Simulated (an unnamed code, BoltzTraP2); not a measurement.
Consider Cs2Se, space group P-3m1.

```xyz
3
Lattice="5.3466 0.0000 0.0000 -2.6733 4.6303 0.0000 0.0000 0.0000 5.2306" Properties=species:S:1:pos:R:3 pbc="T T T"
Cs    2.6733    1.5434    3.7422
Cs    0.0000    3.0869    1.4885
Se    0.0000    0.0000    0.0000
```

Computed with the unnamed code: DFT LDA, scalar-relativistic, plane waves, PAW. Run with cutoff 420 eV, 6×6×6 k-mesh, fixed occupations. The relaxation-time mobilities include in-scattering, computed again from the inputs after a first pass without it. The continuum model cannot tell whether a carrier traps itself on a few atoms, as holes do in many halides and oxides. Two models stand side by side: the polaron model dresses the carrier and counts polar modes alone, while the relaxation-time model keeps the bare mass and adds acoustic and impurity scattering, so their mobilities need not agree. Hellwarth's formula also reads low where kT is well under the phonon energy, by about 3kT/2ħω.

Question: What does the calculation give for the ε∞?

With one main axis (trigonal system), two principal values must be equal and the third, along that axis, is free. The principal values of the ε∞ are 4.05, 4.48 and 4.48.

ε∞:

```
4.48 0.00 0.00
0.00 4.48 0.00
0.00 0.00 4.05
```

Measured cost of this study's runs, whether or not they are used above (LDA, Cs2Se, 3 atoms), all on 2 threads of Arm Neoverse V1, shared host:

| program | run | k-mesh | cutoff | dense mesh | runs | wall time |
| --- | --- | --- | --- | --- | --- | --- |
| unnamed code | SCF | 6×6×4 | 420 eV | – | 2 | 3 to 36 s each |
| unnamed code | cell relaxation | 6×6×4 | 420 eV | – | 1 | 29 s |
| unnamed code | cell relaxation | 6×6×6 | 420 eV | – | 2 | 6.6 to 7.1 s each |
| unnamed code | SCF, dense-mesh levels and bands, from a saved state | 6×6×6 | 420 eV | 12×12×12 | 1 | 15 s |
| unnamed code | SCF and states at listed k-points, from a saved state | 6×6×6 | 420 eV | – | 1 | 14 s |
| BoltzTraP2 | BoltzTraP2 interpolation and integration | – | – | 12×12×12 | 1 | 4.3 s |
| unnamed code | relaxation of atoms and states at listed k-points | 6×6×4 | 420 eV | – | 6 | 7.1 to 13 s each |
| unnamed code | relaxation of atoms | 6×6×4 | 420 eV | – | 1 | 15 s |
| unnamed code | SCF (altered settings) | 6×6×4 | 420 eV | – | 1 | 3.2 s |
| unnamed code | DFPT phonons | 6×6×6 | 420 eV | – | 1 | 2.1 min |

[Launcher and loader lines and one remark on files are left out of these logs.]

[Logs are printed without paths, hosts, clocks, repeated set-up lines and the standing remarks that a program may print on its own settings, such as how far it seeks lower states.]

[Hosts, paths, dates, database ids (printed as entryN), source tags and the programs' standing remarks are cut or masked in the printed files.]
